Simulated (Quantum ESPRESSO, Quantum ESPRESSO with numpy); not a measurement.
# Strain and the band edges of BP, part 2 of 2

Wanted: volume and shear deformation potentials of BP, with elastic constants from the same runs.

Quantum ESPRESSO 7.5; DFT LDA, scalar-relativistic, plane waves, GBRV ultrasoft pseudopotentials.

So far. Step 6 (Ground state of the strained cell: uniform, -1 %): The run ends at a pressure of 0.08 GPa. Step 8 (Ground state of the strained cell: along z, +1 %): The run ends at a pressure of -6.44 GPa.

**10. Ground state of the strained cell: along z, -1 %**

The opposite sign, so that central differences cancel the even orders.

The cell differs from the one that the last finished run ended in (a 3.225 → 3.193 Å, b 3.225 → 3.193 Å, α 60.2 → 59.8°, β 60.2 → 59.8°, γ 59.7 → 60.3°).

Contents of scf.in:

```
 &control
    calculation='scf',
    prefix='x',
    outdir='./tmp',
    pseudo_dir='./pseudo',
    tprnfor=.true.,
    tstress=.true.,
 /
 &system
    ibrav=0,
    nat=2,
    ntyp=2,
    ecutwfc=40.0,
    ecutrho=240.0,
    occupations='fixed',
    nbnd=6,
 /
 &electrons
    conv_thr=1.0d-10,
    mixing_beta=0.7,
    electron_maxstep=100,
 /
ATOMIC_SPECIES
 B      10.8100  B.upf
 P      30.9738  P.upf
CELL_PARAMETERS angstrom
     0.000000000    2.269000000    2.246310000
     2.269000000    0.000000000    2.246310000
     2.269000000    2.269000000    0.000000000
ATOMIC_POSITIONS crystal
 B      0.000000000   0.000000000   0.000000000
 P      0.250000000   0.250000000   0.250000000
K_POINTS automatic
 8 8 8 0 0 0
```

Command:

```console
$ OMP_NUM_THREADS=1 mpirun -n 4 pw.x -nk 4 -in scf.in > scf.out
```

What it wrote:

```text
[banner, memory and clock lines left out]
Program PWSCF v.7.5

     Message from routine setup:
     using ibrav=0 with symmetry is DISCOURAGED, use correct ibrav instead

     G-vector sticks info

     bravais-lattice index     =            0
     lattice parameter (alat)  =       6.0336  a.u.
     unit-cell volume          =     156.0865 (a.u.)^3
     number of atoms/cell      =            2
     number of atomic types    =            2
     number of electrons       =         8.00
[...]
atom    2 type  2   force =     0.00000000    0.00000000   -0.00000000

     Total force =     0.000000     Total SCF correction =     0.000000

     Computing stress (Cartesian axis) and pressure

          total   stress  (Ry/bohr**3)                   (kbar)     P=      -33.17
[...]
-0.00000000  -0.00028572   0.00000000           -0.00      -42.03        0.00
   0.00000000  -0.00000000  -0.00010499            0.00       -0.00      -15.45

     XML data file, charge density, pseudopotentials, collected wavefunctions
[key lines of the parts left out:]
!    total energy              =     -22.00981732 Ry
convergence has been achieved in  12 iterations
```

The job ended after 2.4 s (4 MPI ranks of Intel Xeon Platinum 8375C at 2.90GHz (Ice Lake), shared host; peak memory 0.23 GiB).

The run ends at a pressure of -3.32 GPa.

**11. Strained cell: along z, -1 %**

Contents of bands.in:

```
 &control
  verbosity = 'high'
    calculation='bands',
    prefix='x',
    outdir='./tmp',
    pseudo_dir='./pseudo',
 /
 &system
  nbnd = 12
    ibrav=0,
    nat=2,
    ntyp=2,
    ecutwfc=40.0,
    ecutrho=240.0,
    occupations='fixed',
 /
 &electrons
  diago_full_acc = .true.
  diago_thr_init = 1.0d-9
    conv_thr=1.0d-10,
    mixing_beta=0.7,
    electron_maxstep=100,
 /
ATOMIC_SPECIES
 B      10.8100  B.upf
 P      30.9738  P.upf
CELL_PARAMETERS angstrom
     0.000000000    2.269000000    2.246310000
     2.269000000    0.000000000    2.246310000
     2.269000000    2.269000000    0.000000000
ATOMIC_POSITIONS crystal
 B      0.000000000   0.000000000   0.000000000
 P      0.250000000   0.250000000   0.250000000
K_POINTS crystal
 4
   0.000000000  0.412558496  0.412558496 1
   0.412558496  0.000000000  0.412558496 1
   0.412558496  0.412558496  0.000000000 1
   0.000000000  0.000000000  0.000000000 1
```

Command:

```console
$ OMP_NUM_THREADS=1 mpirun -n 4 pw.x -nk 4 -in bands.in > bands.out
```

What it wrote:

```text
[banner, memory and clock lines left out]
Program PWSCF v.7.5

     Atomic positions and unit cell read from directory:
     ./tmp/x.save/

     Message from routine setup:
     using ibrav=0 with symmetry is DISCOURAGED, use correct ibrav instead

     G-vector sticks info

     bravais-lattice index     =            0
     lattice parameter (alat)  =       6.0336  a.u.
     unit-cell volume          =     156.0865 (a.u.)^3
     number of atoms/cell      =            2
     number of atomic types    =            2
     number of electrons       =         8.00
[...]
-2.4975   1.7938   5.2050   5.2264  10.3632  11.3061  20.1888  20.4437
    23.7595  25.0567  27.2920  27.7641

          k = 0.0000 0.5805-0.0000 (   666 PWs)   bands (ev):

    -2.4975   1.7938   5.2050   5.2264  10.3632  11.3061  20.1888  20.4437
    23.7595  25.0567  27.2920  27.7641

          k = 0.0000 0.0000 0.5864 (   676 PWs)   bands (ev):

    -2.4224   1.9042   5.1138   5.1138  10.2330  11.2017  20.3117  20.3117
    23.8853  24.9671  27.3785  27.9778

          k = 0.0000 0.0000 0.0000 (   645 PWs)   bands (ev):

    -6.3387   9.1186   9.1186   9.2158  12.5031  12.5588  12.5588  16.6603
    20.4834  21.0949  21.3529  24.6133

     XML data file, pseudopotentials, collected wavefunctions
```

Wall time 1.4 s (4 MPI ranks); peak memory 0.23 GiB.

From the highest filled level of the list; bands 1 to 4 are filled. Levels at the listed points:

```tsv
k1	k2	k3	band 2 (eV)	band 3 (eV)	band 4 (eV)	band 5 (eV)	band 6 (eV)	band 7 (eV)
0	0.4126	0.4126	-7.422	-4.011	-3.989	1.147	2.09	10.97
0.4126	0	0.4126	-7.422	-4.011	-3.989	1.147	2.09	10.97
0.4126	0.4126	0	-7.312	-4.102	-4.102	1.017	1.986	11.1
0	0	0	-0.0973	-0.0973	0	3.287	3.343	3.343
```

**12. Ground state of the strained cell: shear along [111], +1 %**

A shear along [111] gives the trigonal potential and C44. The ions follow it, since the sublattices can shift against each other.

The cell differs from the one that the last finished run ended in (a 3.193 → 3.241 Å, b 3.193 → 3.241 Å, c 3.209 → 3.241 Å, α 59.8 → 58.7°, β 59.8 → 58.7°, γ 60.3 → 58.7°).

Contents of relax.in:

```
 &control
    calculation='relax',
    prefix='x',
    outdir='./tmp',
    pseudo_dir='./pseudo',
    tprnfor=.true.,
    tstress=.true.,
    forc_conv_thr=1.5d-04,
    etot_conv_thr=1.0d-06,
    nstep=40,
 /
 &system
    ibrav=0,
    nat=2,
    ntyp=2,
    ecutwfc=40.0,
    ecutrho=240.0,
    occupations='fixed',
    nbnd=6,
 /
 &electrons
    conv_thr=1.0d-10,
    mixing_beta=0.7,
    electron_maxstep=100,
 /
 &ions
 /
ATOMIC_SPECIES
 B      10.8100  B.upf
 P      30.9738  P.upf
CELL_PARAMETERS angstrom
     0.045380000    2.291690000    2.291690000
     2.291690000    0.045380000    2.291690000
     2.291690000    2.291690000    0.045380000
ATOMIC_POSITIONS crystal
 B      0.000000000   0.000000000   0.000000000
 P      0.250000000   0.250000000   0.250000000
K_POINTS automatic
 8 8 8 0 0 0
```

Command:

```console
$ OMP_NUM_THREADS=1 mpirun -n 4 pw.x -nk 4 -in relax.in > relax.out
```

What it wrote:

```text
[banner, memory and clock lines left out]
Program PWSCF v.7.5

     Message from routine setup:
     using ibrav=0 with symmetry is DISCOURAGED, use correct ibrav instead

     G-vector sticks info

     bravais-lattice index     =            0
     lattice parameter (alat)  =       6.1251  a.u.
     unit-cell volume          =     157.6161 (a.u.)^3
     number of atoms/cell      =            2
     number of atomic types    =            2
     number of electrons       =         8.00
[...]
Gradient error          =      7.0E-06 Ry/Bohr

     bfgs converged in   4 scf cycles and   3 bfgs steps
     (criteria: energy <  1.0E-06 Ry, force <  1.5E-04 Ry/Bohr)

     End of BFGS Geometry Optimization

     Final energy             =     -22.0083237350 Ry

     File ./tmp/x.bfgs deleted, as requested
Begin final coordinates

ATOMIC_POSITIONS (crystal)
B                0.0007246446        0.0007246446        0.0007246446
P                0.2492753554        0.2492753554        0.2492753554
End final coordinates

     XML data file, charge density, pseudopotentials, collected wavefunctions
[key lines of the parts left out:]
!    total energy              =     -22.00832373 Ry
convergence has been achieved in   3 iterations
```

The job ended after 4.5 s (4 MPI ranks; peak memory 0.23 GiB; 17 s of CPU time).

The relaxation ends 0.6 meV an atom lower, with a largest force of 3.1e-4 eV/Å.

**13. Strained cell: shear along [111], +1 %**

bands.in: that of step 11 with these lines changed.

```diff
@@ -23,3 +23,3 @@
  /
-ATOMIC_SPECIES
+ ATOMIC_SPECIES
  B      10.8100  B.upf
@@ -27,8 +27,8 @@
 CELL_PARAMETERS angstrom
-     0.000000000    2.269000000    2.246310000
-     2.269000000    0.000000000    2.246310000
-     2.269000000    2.269000000    0.000000000
+     0.045380000    2.291690000    2.291690000
+     2.291690000    0.045380000    2.291690000
+     2.291690000    2.291690000    0.045380000
 ATOMIC_POSITIONS crystal
- B      0.000000000   0.000000000   0.000000000
- P      0.250000000   0.250000000   0.250000000
+ B      0.000724645   0.000724645   0.000724645
+ P      0.249275355   0.249275355   0.249275355
 K_POINTS crystal
```

Command:

```console
$ OMP_NUM_THREADS=1 mpirun -n 4 pw.x -nk 4 -in bands.in > bands.out
```

What it wrote:

```text
[banner, memory and clock lines left out]
Program PWSCF v.7.5

     Atomic positions and unit cell read from directory:
     ./tmp/x.save/

     Message from routine setup:
     using ibrav=0 with symmetry is DISCOURAGED, use correct ibrav instead

     G-vector sticks info

     bravais-lattice index     =            0
     lattice parameter (alat)  =       6.1251  a.u.
     unit-cell volume          =     157.6161 (a.u.)^3
     number of atoms/cell      =            2
     number of atomic types    =            2
     number of electrons       =         8.00
[...]
-2.5538   1.7311   4.9295   5.2455  10.1624  11.1935  20.0421  20.1021
    23.5880  24.8510  26.8720  27.6899

          k =-0.0058 0.5895-0.0058 (   674 PWs)   bands (ev):

    -2.5538   1.7311   4.9295   5.2455  10.1624  11.1935  20.0421  20.1021
    23.5880  24.8510  26.8720  27.6899

          k =-0.0058-0.0058 0.5895 (   674 PWs)   bands (ev):

    -2.5538   1.7311   4.9295   5.2455  10.1624  11.1935  20.0421  20.1021
    23.5880  24.8510  26.8720  27.6899

          k = 0.0000 0.0000 0.0000 (   677 PWs)   bands (ev):

    -6.3862   8.8509   9.1018   9.1018  12.0130  12.5654  12.5654  16.4320
    20.3045  21.0733  21.0733  24.4655

     XML data file, pseudopotentials, collected wavefunctions
```

Elapsed: 1.4 s, on 4 MPI ranks; peak memory 0.23 GiB.

From the highest filled level of the list; bands 1 to 4 are filled. Levels at the listed points:

```tsv
k1	k2	k3	band 2 (eV)	band 3 (eV)	band 4 (eV)	band 5 (eV)	band 6 (eV)	band 7 (eV)
0	0.4126	0.4126	-7.371	-4.172	-3.856	1.061	2.092	10.94
0.4126	0	0.4126	-7.371	-4.172	-3.856	1.061	2.092	10.94
0.4126	0.4126	0	-7.371	-4.172	-3.856	1.061	2.092	10.94
0	0	0	-0.2509	0	0	2.911	3.464	3.464
```

**14. Ground state of the strained cell: shear along [111], -1 %**

The opposite sign, so that central differences cancel the even orders.

The cell differs from the one that the last finished run ended in (a 3.241 → 3.177 Å, b 3.241 → 3.177 Å, c 3.241 → 3.177 Å, α 58.7 → 61.3°, β 58.7 → 61.3°, γ 58.7 → 61.3°).

relax.in: that of step 12 with these lines changed.

```diff
@@ -31,5 +31,5 @@
 CELL_PARAMETERS angstrom
-     0.045380000    2.291690000    2.291690000
-     2.291690000    0.045380000    2.291690000
-     2.291690000    2.291690000    0.045380000
+    -0.045380000    2.246310000    2.246310000
+     2.246310000   -0.045380000    2.246310000
+     2.246310000    2.246310000   -0.045380000
 ATOMIC_POSITIONS crystal
```

Command:

```console
$ OMP_NUM_THREADS=1 mpirun -n 4 pw.x -nk 4 -in relax.in > relax.out
```

What it wrote:

```text
[banner, memory and clock lines left out]
Program PWSCF v.7.5

     Message from routine setup:
     using ibrav=0 with symmetry is DISCOURAGED, use correct ibrav instead

     G-vector sticks info

     bravais-lattice index     =            0
     lattice parameter (alat)  =       6.0038  a.u.
     unit-cell volume          =     157.6155 (a.u.)^3
     number of atoms/cell      =            2
     number of atomic types    =            2
     number of electrons       =         8.00
[...]
Gradient error          =      4.5E-06 Ry/Bohr

     bfgs converged in   4 scf cycles and   3 bfgs steps
     (criteria: energy <  1.0E-06 Ry, force <  1.5E-04 Ry/Bohr)

     End of BFGS Geometry Optimization

     Final energy             =     -22.0083029622 Ry

     File ./tmp/x.bfgs deleted, as requested
Begin final coordinates

ATOMIC_POSITIONS (crystal)
B               -0.0008931254       -0.0008931254       -0.0008931254
P                0.2508931254        0.2508931254        0.2508931254
End final coordinates

     XML data file, charge density, pseudopotentials, collected wavefunctions
[key lines of the parts left out:]
!    total energy              =     -22.00830296 Ry
convergence has been achieved in   3 iterations
```

The job ended after 4.3 s (4 MPI ranks; peak memory 0.23 GiB; 17 s of CPU time).

The relaxation ends 1.0 meV an atom lower, with a largest force of 2.0e-4 eV/Å.

**15. Strained cell: shear along [111], -1 %**

bands.in: that of step 13 with these lines changed.

```diff
@@ -27,8 +27,8 @@
 CELL_PARAMETERS angstrom
-     0.045380000    2.291690000    2.291690000
-     2.291690000    0.045380000    2.291690000
-     2.291690000    2.291690000    0.045380000
+    -0.045380000    2.246310000    2.246310000
+     2.246310000   -0.045380000    2.246310000
+     2.246310000    2.246310000   -0.045380000
 ATOMIC_POSITIONS crystal
- B      0.000724645   0.000724645   0.000724645
- P      0.249275355   0.249275355   0.249275355
+ B     -0.000893125  -0.000893125  -0.000893125
+ P      0.250893125   0.250893125   0.250893125
 K_POINTS crystal
```

Command:

```console
$ OMP_NUM_THREADS=1 mpirun -n 4 pw.x -nk 4 -in bands.in > bands.out
```

What it wrote:

```text
[banner, memory and clock lines left out]
Program PWSCF v.7.5

     Atomic positions and unit cell read from directory:
     ./tmp/x.save/

     Message from routine setup:
     using ibrav=0 with symmetry is DISCOURAGED, use correct ibrav instead

     G-vector sticks info

     bravais-lattice index     =            0
     lattice parameter (alat)  =       6.0038  a.u.
     unit-cell volume          =     157.6155 (a.u.)^3
     number of atoms/cell      =            2
     number of atomic types    =            2
     number of electrons       =         8.00
[...]
-2.5533   1.7318   4.9202   5.2553  10.1581  11.1983  20.0102  20.1362
    23.5844  24.8519  26.8695  27.6700

          k = 0.0058 0.5778 0.0058 (   670 PWs)   bands (ev):

    -2.5533   1.7318   4.9202   5.2553  10.1581  11.1983  20.0102  20.1362
    23.5844  24.8519  26.8695  27.6700

          k = 0.0058 0.0058 0.5778 (   670 PWs)   bands (ev):

    -2.5533   1.7318   4.9202   5.2553  10.1581  11.1983  20.0102  20.1362
    23.5844  24.8519  26.8695  27.6700

          k = 0.0000 0.0000 0.0000 (   675 PWs)   bands (ev):

    -6.3858   8.9397   8.9397   9.1749  12.2313  12.2313  12.6726  16.4413
    20.3052  21.0734  21.0734  24.5125

     XML data file, pseudopotentials, collected wavefunctions
```

Wall time 1.4 s (4 MPI ranks); peak memory 0.23 GiB; 4.8 s of CPU time.

From the highest filled level of the list; bands 1 to 4 are filled. Levels at the listed points:

```tsv
k1	k2	k3	band 2 (eV)	band 3 (eV)	band 4 (eV)	band 5 (eV)	band 6 (eV)	band 7 (eV)
0	0.4126	0.4126	-7.443	-4.255	-3.92	0.9832	2.023	10.84
0.4126	0	0.4126	-7.443	-4.255	-3.92	0.9832	2.023	10.84
0.4126	0.4126	0	-7.443	-4.255	-3.92	0.9832	2.023	10.84
0	0	0	-0.2352	-0.2352	0	3.057	3.057	3.498
```

**16. Deformation potentials**

Levels of different cells share no zero. Differences between bands need none; single edges are taken against the potential at the nuclei.

This step: DFT LDA, scalar-relativistic, plane waves, GBRV ultrasoft pseudopotentials (Quantum ESPRESSO with numpy post-processing).

Numbers from this step:

```
bulk modulus                            : 156.6 GPa
conduction volume potential             : 3.45 eV, from the electrostatic potential at the nuclei
valence volume potential                : 2.231 eV, from the electrostatic potential at the nuclei
C11                                     : 333.6 GPa
C12                                     : 67.7 GPa
C44                                     : 183 GPa
shear deformation potential b           : -3.247 eV (Bir-Pikus, valence band at Γ)
shear deformation potential d           : -4.677 eV (Bir-Pikus, valence band at Γ)
Ξu of the Δ valleys                     : 12.85 eV, Herring-Vogt Xi_u of that conduction valley
effective acoustic potentials           : 8.78, 7.36 eV, electrons and holes, as the scattering model takes them: the volume part, with a shear part where a uniaxial potential or b and d were obtained; below cubic symmetry the r.m.s. over the strain directions that were run, each counted once
volume deformation potential of the gap : 1.218 eV, dE_gap/dlnV
pressure coefficient of the gap         : -7.8 meV/GPa
```

Central differences at +-0.01; hydro per unit volume strain; trig: xy = yz = xz; mean over a degenerate set; potential at the nuclei: smooth potential under a Gaussian of 0.2 Å, mean over atoms; neither reference gives absolute potentials. Deformation, by row:

```tsv
strain	band	point	kx (Å⁻¹)	ky (Å⁻¹)	kz (Å⁻¹)	dE/d(strain), from the electrostatic potential at the nuclei (eV)	the same from the deepest semicore band (eV)	lowest branch less the mean (eV)	highest branch less the mean (eV)
hydro	conduction	Γ-X 0.83	1.142	0	0	3.45	-	-	-
hydro	valence	Γ	0	0	0	2.231	-	0	0
zz	conduction	Γ-X 0.83	1.142	0	0	-0.834	-	-	-
zz	conduction	Γ-X 0.83	0	0	1.142	12.02	-	-	-
zz	valence	Γ	0	0	0	2.231	-	-6.494	3.247
trig	conduction	Γ-X 0.83	1.142	0	0	0.214	-	-	-
trig	valence	Γ	0	0	0	0	-	-16.2	8.1
```

One per cent more volume, by uniform scaling, moves the gap of 1.18 eV by +12 meV.

**17. Summary of results**

```yaml
bulk_modulus: 156.6 GPa
conduction_volume_potential: 3.45 eV, from the electrostatic potential at the nuclei
valence_volume_potential: 2.231 eV, from the electrostatic potential at the nuclei
c11: 333.6 GPa
c12: 67.7 GPa
c44: 183 GPa
shear_deformation_potential_b: -3.247 eV (Bir-Pikus, valence band at Γ)
shear_deformation_potential_d: -4.677 eV (Bir-Pikus, valence band at Γ)
u_of_the_delta_valleys: 12.85 eV, Herring-Vogt Xi_u of that conduction valley
effective_acoustic_potentials: 8.78, 7.36 eV, electrons and holes, as the scattering model takes them: the volume part, with a shear part where a uniaxial potential or b and d were obtained; below cubic symmetry the r.m.s. over the strain directions that were run, each counted once
volume_deformation_potential_of_the_gap: 1.218 eV, dE_gap/dlnV
pressure_coefficient_of_the_gap: -7.8 meV/GPa
```

**Reading.** The gap changes by 1.22 eV per unit of uniform volume strain, and by -8 meV per GPa of hydrostatic pressure. Uniform shrinking of the cell narrows the gap. A stretch along a cube axis splits the equivalent conduction valleys, which repopulates them and changes the conductivity mass. Differences between bands need no reference. Shifts of a single edge depend on the reference, and the one used here is not absolute. Without spin–orbit coupling the valence top is threefold; the coupling would split off one band and change the heavy-hole masses.

[Launcher and loader lines and one remark on files are left out of these logs.]

[Logs are printed without paths, hosts, clocks, repeated set-up lines and the standing remarks that a program may print on its own settings, such as how far it seeks lower states.]

[Hosts, paths, dates, database ids (printed as entryN), source tags and the programs' standing remarks are cut or masked in the printed files.]
